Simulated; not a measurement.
# EuNi2As2: which magnetic order is lowest

Does EuNi2As2 prefer parallel or opposed moments?

Main program and level: unnamed code; LDA with U = 6 eV on Eu f; plane-wave spin-polarised DFT, collinear, default PAW files, self-consistent single point.

The experiments to compare with:

For EuNi2As2, tetragonal ThCr2Si2 type (Bi-flux-grown single crystal, 2 K), “Spiral magnetic ordering of the Eu moments in EuNi2As2” (2018, arxiv:1811.07343) gives, by single-crystal neutron diffraction: moment (ordered Eu moment, in the ab plane) 6.75 ± 0.06 μB [refined with spiral model; absorption correction was difficult for the irregularly shaped …].

## (1) The structure

It takes space group I4/mmm (No. 139, tetragonal). The conventional cell has a = 4.087 Å, b = 4.087 Å, c = 10.127 Å, α = 90.00°, β = 90.00°, γ = 90.00°. Nearest to Eu lie 10 As at 3.20 to 3.69 Å and 8 Ni at 3.25 Å. Nearest to Ni lie 4 As at 2.35 Å and 4 Ni at 2.89 Å and 4 Eu at 3.25 Å. As has 4 Ni at 2.35 Å and 5 As at 2.74 to 3.71 Å and 5 Eu at 3.20 to 3.69 Å nearest. Farther neighbours are not listed.

## (2) Order 1, typed as ferro +++

The first start has every moment pointing the same way.

File input.yaml:

```yaml
crystal:
  lattice:
    - [-2.0437191904, 2.0437191904, 5.0633895075]
    - [2.0437191904, -2.0437191904, 5.0633895075]
    - [2.0437191904, 2.0437191904, -5.0633895075]
  atoms:
    - { symbol: Eu, position: [0.0, 0.0, 0.0], spin: 7.0 }
    - { symbol: Ni, position: [0.75, 0.25, 0.5], spin: 1.0 }
    - { symbol: Ni, position: [0.25, 0.75, 0.5], spin: 1.0 }
    - { symbol: As, position: [0.63540339, 0.63540339, 0.0] }
    - { symbol: As, position: [0.36459661, 0.36459661, 0.0] }
magnetization:
  spin_polarized: true
kpoints:
  mp_grid: { grid: [14, 14, 14] }
hamiltonian:
  xc: lda
  hubbard:
    sites: [{ species: Eu, l: f, u_eff: 6.0 }]
    projectors: ortho-atomic
scf:
  occupations: { method: fermi_dirac, width: 0.1 }
  lower_state_search: "off"
checkpoint:
  write: ground.run
  compress: false
  write_wavefunctions: false
  write_every: 100000
```

Launch:

```console
dft run input.yaml --threads 4 --pin off --max-ram 8192MiB --backend cpu --events-out ev --progress --plain --runs-dir out
```

Numbers of over 12 decimals in the logs are rounded to 6 here.

Output:

```text
basis.fft_grid_basis auto: the FFT boxes are laid along the combinations [[1, 0, 1], [0, 1, 1], [0, 0, 1]] of the cell's own vectors, 4.087, 4.087 and 5.830 Å long. The dense box has 30×30×40 points. Along the cell's own vectors, as sized, it would have 40×40×40, 1.78 times as many. Of the 16 symmetry operations that the crystal satisfies within crystal.symmetry.tolerance (time reversal apart; of a slab, those that k [...]
Engine: dft, aarch64-unknown-linux-gnu
Pseudopotentials: kind: paw
Pseudopotential: Eu, paw, valence charge 17, recommended cutoff 420 eV (normal), Eu.paw
Pseudopotential: Ni, paw, valence charge 18, recommended cutoff 420 eV (normal), Ni.paw
Pseudopotential: As, paw, valence charge 15, recommended cutoff 420 eV (normal), As.paw
Functional definition: SPW92
  exchange = slater_x
  correlation = pw_c
Crystal: 5 atoms, lattice volume = 84.595 Å³
Basis set: ecut = 420 eV, 1677 PW (Γ), FFT grids on a1+a3, a2+a3, a3
Bands: 56, of which v1, the nominal top of the filled ones, is band 42 counted from 1 (41 counted from 0)
Symmetry: 16 space group operations
Space group: I4/mmm (ITA 139), of the structure as read, at distance tolerance 4.4e-5 Å
Magnetic group: BNS 139.531 (UNI 1191), of the structure as read, at distance tolerance 4.4e-5 Å
k-points: 244 of 2744
Non-local potential: Eu, projectors of the file, l = 0: 3, l = 1: 2, l = 2: 2, l = 3: 3
Non-local potential: Ni, projectors of the file, l = 0: 3, l = 1: 2, l = 2: 3, l = 3: 1
Non-local potential: As, projectors of the file, l = 0: 2, l = 1: 2, l = 2: 3, l = 3: 1
PAW form: soft (Blöchl's): semilocal exchange-correlation on the pseudo side does not see the compensation charge
PAW frozen core: Eu, regenerated for the run's functional, and the local potential with it (the file was generated under x = pbe(κ = 0.804, μ = 0.219515), c = pbe(β = 0.066725))
PAW frozen core: Ni, regenerated for the run's functional, and the local potential with it (the file was generated under x = pbe(κ = 0.804, μ = 0.219515), c = pbe(β = 0.066725))
PAW frozen core: As, regenerated for the run's functional, and the local potential with it (the file was generated under x = pbe(κ = 0.804, μ = 0.219515), c = pbe(β = 0.066725))
PAW one-centre angular grid: Eu, 590 points (default); XC on 64 Gauss nodes
PAW one-centre angular grid: Ni, 590 points (default); XC on 64 Gauss nodes
PAW one-centre angular grid: As, 590 points (default); XC on 64 Gauss nodes
Initial density: superposition of atomic densities (chi_scale 0.1, normalization cell)
Starting moments: Σ|m| = 9 μB on 3 of 5 sites
Initial wavefunctions: pseudopotential atomic-orbital guess
Functional: x = slater, c = lda
SCF iter   1: F=—  HF=-29662.761784 eV  |F-HF|=—  |Δ(HF+E_count)|=         —  Δρ=2.23e-1 (↑2.23e-1 ↓2.02e-1)  dr2=1.34e1  dr2_m=3.19e1  M=7.589 μB ∫|m|=7.666 μB  β_m=0.30  ethr=3.10e-3  ⟨swp⟩=6.1  Hψ=93427  notcnv=0  defer=58
preconditioner: auto → Kerker (q_TF=auto, 2.720 Å⁻¹)  [metal: Δε(μ)=0.006 eV  Ē_g=10.906 eV  σ=0.100 eV  W_gap=0.01  n_scr=32 (ndim 8)  ℏωp=27.1 eV  f_vac=0.000  D(μ)=2.03/eV (n_scr^D=10)]
spin=Collinear: Kerker preconditioning applied to the charge; magnetization (m = ρ↑ − ρ↓) channel mixes plain (no charge-response kernel on spin).
SCF iter   2: F=—  HF=-29662.684212 eV  |F-HF|=—  |Δ(HF+E_count)|=   7.76e-2  Δρ=1.58e-1 (↑1.58e-1 ↓1.21e-1)  dr2=1.55e0  dr2_m=1.49e1  M=7.688 μB ∫|m|=7.785 μB  β_m=0.30  ethr=3.10e-3  ⟨swp⟩=3.1  Hψ=58102  notcnv=0  defer=2772
SCF iter   3: F=—  HF=-29663.008032 eV  |F-HF|=—  |Δ(HF+E_count)|=   3.24e-1  Δρ=1.04e-1 (↑1.04e-1 ↓9.34e-2)  dr2=1.60e0  dr2_m=7.36e0  M=7.465 μB ∫|m|=7.560 μB  β_m=0.30  ethr=1.87e-3  ⟨swp⟩=2.5  Hψ=42666  notcnv=0  defer=2777
SCF iter   4: F=—  HF=-29662.997551 eV  |F-HF|=—  |Δ(HF+E_count)|=   1.05e-2  Δρ=6.61e-2 (↑6.22e-2 ↓6.61e-2)  dr2=1.46e-1  dr2_m=3.15e0  M=7.395 μB ∫|m|=7.492 μB  β_m=0.30  ethr=1.87e-3  ⟨swp⟩=3.3  Hψ=45976  notcnv=0  defer=2773
SCF iter   5: F=—  HF=-29663.227823 eV  |F-HF|=—  |Δ(HF+E_count)|=   2.30e-1  Δρ=6.02e-2 (↑6.02e-2 ↓4.74e-2)  dr2=2.07e-1  dr2_m=2.22e0  M=7.383 μB ∫|m|=7.479 μB  β_m=0.30  ethr=1.76e-4  ⟨swp⟩=3.0  Hψ=56700  notcnv=0  defer=2766
SCF iter   6: F=—  HF=-29663.191133 eV  |F-HF|=—  |Δ(HF+E_count)|=   3.67e-2  Δρ=3.46e-2 (↑3.46e-2 ↓3.37e-2)  dr2=6.72e-2  dr2_m=8.85e-1  M=7.304 μB ∫|m|=7.399 μB  β_m=0.30  ethr=1.76e-4  ⟨swp⟩=3.1  Hψ=50051  notcnv=0  defer=2762
SCF iter   7: F=—  HF=-29663.221282 eV  |F-HF|=—  |Δ(HF+E_count)|=   3.01e-2  Δρ=2.73e-2 (↑2.40e-2 ↓2.73e-2)  dr2=3.90e-2  dr2_m=5.02e-1  M=7.227 μB ∫|m|=7.320 μB  β_m=0.30  ethr=8.10e-5  ⟨swp⟩=2.4  Hψ=41860  notcnv=0  defer=2750
SCF iter   8: F=—  HF=-29663.239528 eV  |F-HF|=—  |Δ(HF+E_count)|=   1.82e-2  Δρ=1.93e-2 (↑1.81e-2 ↓1.93e-2)  dr2=4.45e-3  dr2_m=2.70e-1  M=7.195 μB ∫|m|=7.287 μB  β_m=0.30  ethr=4.70e-5  ⟨swp⟩=1.7  Hψ=29907  notcnv=0  defer=2613
Mixer restart at iter 8: flushing history
spin-set hold released at iteration 8 (site moments contracting): the magnetisation degrees of freedom join the quasi-Newton model from the next iteration; the mixer history was flushed
SCF iter   9: F=—  HF=-29663.251585 eV  |F-HF|=—  |Δ(HF+E_count)|=   1.21e-2  Δρ=1.41e-2 (↑1.38e-2 ↓1.41e-2)  dr2=1.11e-3  dr2_m=1.51e-1  M=7.166 μB ∫|m|=7.256 μB  β_m=0.65  ethr=5.36e-6  ⟨swp⟩=2.0  Hψ=37678  notcnv=0  defer=2613
SCF iter  10: F=—  HF=-29663.272870 eV  |F-HF|=—  |Δ(HF+E_count)|=   2.13e-2  Δρ=6.36e-3 (↑2.56e-3 ↓6.36e-3)  dr2=4.31e-2  dr2_m=4.95e-3  M=7.051 μB ∫|m|=7.134 μB  β_m=0.62  ethr=1.34e-6  ⟨swp⟩=2.5  Hψ=53302  notcnv=0  defer=2613
SCF iter  11: F=—  HF=-29663.268420 eV  |F-HF|=—  |Δ(HF+E_count)|=   4.45e-3  Δρ=3.17e-3 (↑3.17e-3 ↓8.78e-4)  dr2=3.58e-3  dr2_m=2.88e-3  M=7.056 μB ∫|m|=7.139 μB  β_m=0.81  ethr=1.34e-6  ⟨swp⟩=2.9  Hψ=54049  notcnv=0  defer=2613
SCF iter  12: F=—  HF=-29663.269069 eV  |F-HF|=—  |Δ(HF+E_count)|=   6.49e-4  Δρ=1.46e-3 (↑1.46e-3 ↓3.82e-4)  dr2=1.33e-3  dr2_m=5.22e-4  M=7.038 μB ∫|m|=7.122 μB  β_m=0.66  ethr=1.34e-6  ⟨swp⟩=2.0  Hψ=44920  notcnv=0  defer=2610
SCF iter  13: F=—  HF=-29663.268589 eV  |F-HF|=—  |Δ(HF+E_count)|=   4.80e-4  Δρ=6.49e-4 (↑6.49e-4 ↓2.13e-4)  dr2=3.36e-4  dr2_m=6.81e-5  M=7.027 μB ∫|m|=7.114 μB  β_m=0.60  ethr=1.34e-6  ⟨swp⟩=2.1  Hψ=41934  notcnv=0  defer=2610
SCF iter  14: F=—  HF=-29663.268532 eV  |F-HF|=—  |Δ(HF+E_count)|=   5.74e-5  Δρ=1.13e-4 (↑1.13e-4 ↓2.28e-5)  dr2=8.70e-6  dr2_m=2.27e-6  M=7.025 μB ∫|m|=7.116 μB  β_m=0.69  ethr=4.04e-7  ⟨swp⟩=2.0  Hψ=32909  notcnv=0  defer=2610
SCF iter  15: F=—  HF=-29663.268538 eV  |F-HF|=—  |Δ(HF+E_count)|=   6.52e-6  Δρ=5.80e-5 (↑5.26e-5 ↓5.80e-5)  dr2=7.79e-6  dr2_m=1.08e-7  M=7.025 μB ∫|m|=7.116 μB  β_m=0.78  ethr=1.05e-8  ⟨swp⟩=2.1  Hψ=38868  notcnv=0  defer=2610
SCF iter  16: F=—  HF=-29663.268538 eV  |F-HF|=—  |Δ(HF+E_count)|=   2.79e-7  Δρ=3.35e-5 (↑3.09e-5 ↓3.35e-5)  dr2=2.80e-6  dr2_m=8.81e-9  M=7.025 μB ∫|m|=7.117 μB  β_m=0.62  ethr=9.38e-9  ⟨swp⟩=1.0  Hψ=24809  notcnv=0  defer=2610
iter 17 met the thresholds in force, and the SCF goes on: an eigenvalue changes by 0.73 meV, over its tolerance of 0.50 meV (output.eigenvalues, Limitations)
SCF iter  17: F=-29663.268537 eV  HF=-29663.268538 eV  |F-HF|=4.23e-8  |Δ(HF+E_count)|=   3.38e-7  Δρ=2.75e-6 (↑2.31e-6 ↓2.75e-6)  dr2=5.05e-8  dr2_m=2.58e-10  M=7.025 μB ∫|m|=7.117 μB  β_m=0.81  ethr=1.20e-10  ⟨swp⟩=10.2  Hψ=126309  notcnv=0
SCF iter  18: F=-29663.268537 eV  HF=-29663.268538 eV  |F-HF|=1.44e-8  |Δ(HF+E_count)|=   6.37e-9  Δρ=2.46e-6 (↑2.46e-6 ↓1.94e-6)  dr2=1.68e-8  dr2_m=4.34e-10  M=7.025 μB ∫|m|=7.117 μB  ethr=6.09e-11  ⟨swp⟩=1.8  Hψ=58751  notcnv=0
SCF 1 converged in 18 iterations: F = -29663.268537 eV  dr2 = 1.68e-8
  greatest PAW one-centre occupation: 1.002 electrons in one spin orbital (limit 2), on the Ni atom at site 2 (counted from 0), in its partial waves of l = 1
SCF converged after 18 iterations
an eigenvalue changed by more than its tolerance at an iteration that met the thresholds in force, so the SCF went on 1 time: the last check found none over its tolerance
Magnetization: 7.0253 μB (45.0127 up, 37.9873 down)
Absolute magnetization: 7.1191 μB (∫|ρ↑−ρ↓|, with the PAW one-centre terms)
Spin contamination: 0.1311 ħ² per cell (⟨S²⟩ above its minimum at these occupations)
Per-site moments (μB) at R_I (Å): [(6.883851, 1.319598), (-0.00270203, 0.969466), (-0.00270203, 0.969466), (-0.012576, 0.969466), (-0.012576, 0.969466)]
Free energy (F): -29663.268537 eV
Harris-Foulkes:  -29663.268538 eV  (|F-HF|=1.44e-8)
Internal energy: -29663.177155 eV  (E = F + TS)
E sigma→0 (E₀):  -29663.222846 eV
Entropy (-TS):   -0.091382 eV (-18.276 meV/atom)
Fermi energy:    14.657465 eV
--- Per-component energies (eV) ---
  E_band       = -984.290073
  E_kinetic    = 1134.776521
  E_local      = -13386.912198  (includes V_loc(G=0)·N_el)
  E_nonlocal   = 443.030308
  E_hartree    = 6138.755681
  E_xc         = -505.086494
  E_vxc        = -583.809135  (∫ρ·V_xc dr)
  E_hubbard    = 0.279024  (on-site DFT+U / exact-exchange correction)
  E_vhub       = -20.236900  (the Hubbard potential's part of the band-sum identity)
  E_paw        = -12836.579191  (= ΣΔE_a)
  E_vpaw       = -848.636747  (= ΣTr[D̂ρ^β])
  E_aug_tail   = 0.000820  (compensation charges beyond the density's cutoff)
  E_ewald      = -10657.595215
  E_core_change = 6.153589  (= ΣΔE_core)
  E_smearing   = -0.091382  (= −TS)
  E_closure    = 0.000000  (closes the sum)
  Σ components = -29663.268537   (vs F -29663.268537, Δ=0.00e0)
Occupation matrices written to <dir>
```

Wall time 62 s (4 threads of Arm Neoverse V2, shared host); peak memory 1.9 GiB.

In the SCF lines HF is the Harris–Foulkes energy and dr2 the Hartree energy of the density residual, in eV; the loop may stop once dr2 is under the threshold and the program's other checks hold. Hψ counts applications of the Hamiltonian.

Site moment by atom:

| atom | site moment (μB) |
| --- | --- |
| Eu1 | 6.88 |
| Ni2 | 0.00 |
| Ni3 | 0.00 |
| As4 | -0.01 |
| As5 | -0.01 |

The run ends ferromagnetic, with moments up to 6.88 μB; some typed moments fell under 0.15 μB.

## (3) Start 2: ferri ++−

Now an order with opposed moments, at the same cutoff and smearing.

Changes to input.yaml since step 2:

```diff
@@ -8,3 +8,3 @@
     - { symbol: Ni, position: [0.75, 0.25, 0.5], spin: 1.0 }
-    - { symbol: Ni, position: [0.25, 0.75, 0.5], spin: 1.0 }
+    - { symbol: Ni, position: [0.25, 0.75, 0.5], spin: -1.0 }
     - { symbol: As, position: [0.63540339, 0.63540339, 0.0] }
```

Output:

```text
[...]
Crystal: 5 atoms, lattice volume = 84.595 Å³
Basis set: ecut = 420 eV, 1677 PW (Γ), FFT grids on a1+a3, a2+a3, a3
Bands: 56, of which v1, the nominal top of the filled ones, is band 42 counted from 1 (41 counted from 0)
Symmetry: 8 space group operations
[...]
k-points: 244 of 2744 (time reversal used)
[...]
Starting moments: Σ|m| = 9 μB on 3 of 5 sites
[...]
SCF iter   1: F=—  HF=-29662.802738 eV  |F-HF|=—  |Δ(HF+E_count)|=         —  Δρ=2.36e-1 (↑2.36e-1 ↓1.86e-1)  dr2=1.34e1  dr2_m=3.18e1  M=7.242 μB ∫|m|=7.685 μB  β_m=0.30  ethr=3.10e-3  ⟨swp⟩=6.0  Hψ=92961  notcnv=0  defer=102
[...]
SCF iter  19: F=-29663.268537 eV  HF=-29663.268538 eV  |F-HF|=1.19e-8  |Δ(HF+E_count)|=   2.17e-8  Δρ=1.60e-6 (↑1.53e-6 ↓1.60e-6)  dr2=1.73e-8  dr2_m=1.74e-10  M=7.025 μB ∫|m|=7.117 μB  ethr=1.20e-10  ⟨swp⟩=10.4  Hψ=99071  notcnv=0
SCF 1 converged in 19 iterations: F = -29663.268537 eV  dr2 = 1.73e-8
[...]
SCF converged after 19 iterations
Magnetization: 7.0253 μB (45.0127 up, 37.9873 down)
Absolute magnetization: 7.1191 μB (∫|ρ↑−ρ↓|, with the PAW one-centre terms)
[...]
Per-site moments (μB) at R_I (Å): [(6.883845, 1.319598), (-0.00270506, 0.969466), (-0.00269933, 0.969466), (-0.012576, 0.969466), (-0.012576, 0.969466)]
Free energy (F): -29663.268537 eV
[...]
Internal energy: -29663.177154 eV  (E = F + TS)
E sigma→0 (E₀):  -29663.222846 eV
Entropy (-TS):   -0.091383 eV (-18.277 meV/atom)
Fermi energy:    14.657477 eV
[...]
Occupation matrices written to <dir>
```

The job ended after 1.8 min (4 threads; peak memory 1.9 GiB; 7.1 min of CPU time).

Site moment by atom:

| atom | site moment (μB) |
| --- | --- |
| Eu1 | 6.88 |
| Ni2 | 0.00 |
| Ni3 | 0.00 |
| As4 | -0.01 |
| As5 | -0.01 |

The run ends ferromagnetic, with moments up to 6.88 μB; some typed moments fell under 0.15 μB.

## (4) Run 3 (antiferro q=(0,1/2,0) +−+−−+)

Wavevectors q are in fractions of the reciprocal vectors of the first cell as typed.

This order needs a doubled cell of 10 atoms.

input.yaml, the sections that differ from step 3:

```yaml
crystal:
  lattice:
    - [-2.0437191904, 2.0437191904, 5.0633895075]
    - [4.0874383808, -4.0874383808, 10.126779015]
    - [2.0437191904, 2.0437191904, -5.0633895075]
  atoms:
    - { symbol: Eu, position: [0.0, 0.0, 0.0], spin: 7.0 }
    - { symbol: Eu, position: [0.0, 0.5, 0.0], spin: -7.0 }
    - { symbol: Ni, position: [0.75, 0.125, 0.5], spin: 1.0 }
    - { symbol: Ni, position: [0.75, 0.625, 0.5], spin: -1.0 }
    - { symbol: Ni, position: [0.25, 0.375, 0.5], spin: -1.0 }
    - { symbol: Ni, position: [0.25, 0.875, 0.5], spin: 1.0 }
    - { symbol: As, position: [0.63540339, 0.317701695, 0.0] }
    - { symbol: As, position: [0.63540339, 0.817701695, 0.0] }
    - { symbol: As, position: [0.36459661, 0.182298305, 0.0] }
    - { symbol: As, position: [0.36459661, 0.682298305, 0.0] }
kpoints:
  mp_grid: { grid: [14, 7, 14] }
# magnetization, hamiltonian, scf, checkpoint: as in step 3
```

Output:

```text
[...]
Crystal: 10 atoms, lattice volume = 169.190 Å³
Basis set: ecut = 420 eV, 3343 PW (Γ), FFT grids on a1+a3, a2+2a3, a3
Bands: 111, of which v1, the nominal top of the filled ones, is band 83 counted from 1 (82 counted from 0)
Symmetry: 4 space group operations
[...]
k-points: 372 of 1372
[...]
Starting moments: Σ|m| = 18 μB on 6 of 10 sites
[...]
Free energy (F): -59326.536203 eV
[...]
Internal energy: -59326.353543 eV  (E = F + TS)
E sigma→0 (E₀):  -59326.444873 eV
Entropy (-TS):   -0.182660 eV (-18.266 meV/atom)
Fermi energy:    14.657741 eV
[...]
Occupation matrices written to <dir>
[key lines of the parts left out:]
SCF converged after 17 iterations
Magnetization: 0.0000 μB (83.0000 up, 83.0000 down)
```

The job ended after 3.4 min (4 threads; peak memory 7.4 GiB).

Site moment by atom:

| atom | site moment (μB) |
| --- | --- |
| Eu1 | 6.88 |
| Eu2 | -6.88 |
| Ni3 | -0.01 |
| Ni4 | 0.01 |
| Ni5 | 0.01 |
| Ni6 | -0.01 |
| As7 | 0.00 |
| As8 | 0.00 |
| As9 | 0.00 |
| As10 | 0.00 |

The run ends antiferromagnetic, with moments up to 6.88 μB; some typed moments fell under 0.15 μB, 0.0872 meV an atom above the first run in free energy.

(Continued in part 2 of 2.)

[Logs and program files are shortened in this print: banners, set-up blocks, solver, clock and traceback lines can be left out without a mark of their own.]

[Logs are printed without paths, hosts, clocks, repeated set-up lines and the standing remarks that a program may print on its own settings, such as how far it seeks lower states.]

[Hosts, paths, dates, database ids (printed as entryN), source tags and the programs' standing remarks are cut or masked in the printed files.]

[Where a cell is said to come from a database of computed structures, the database is the Materials Project.]
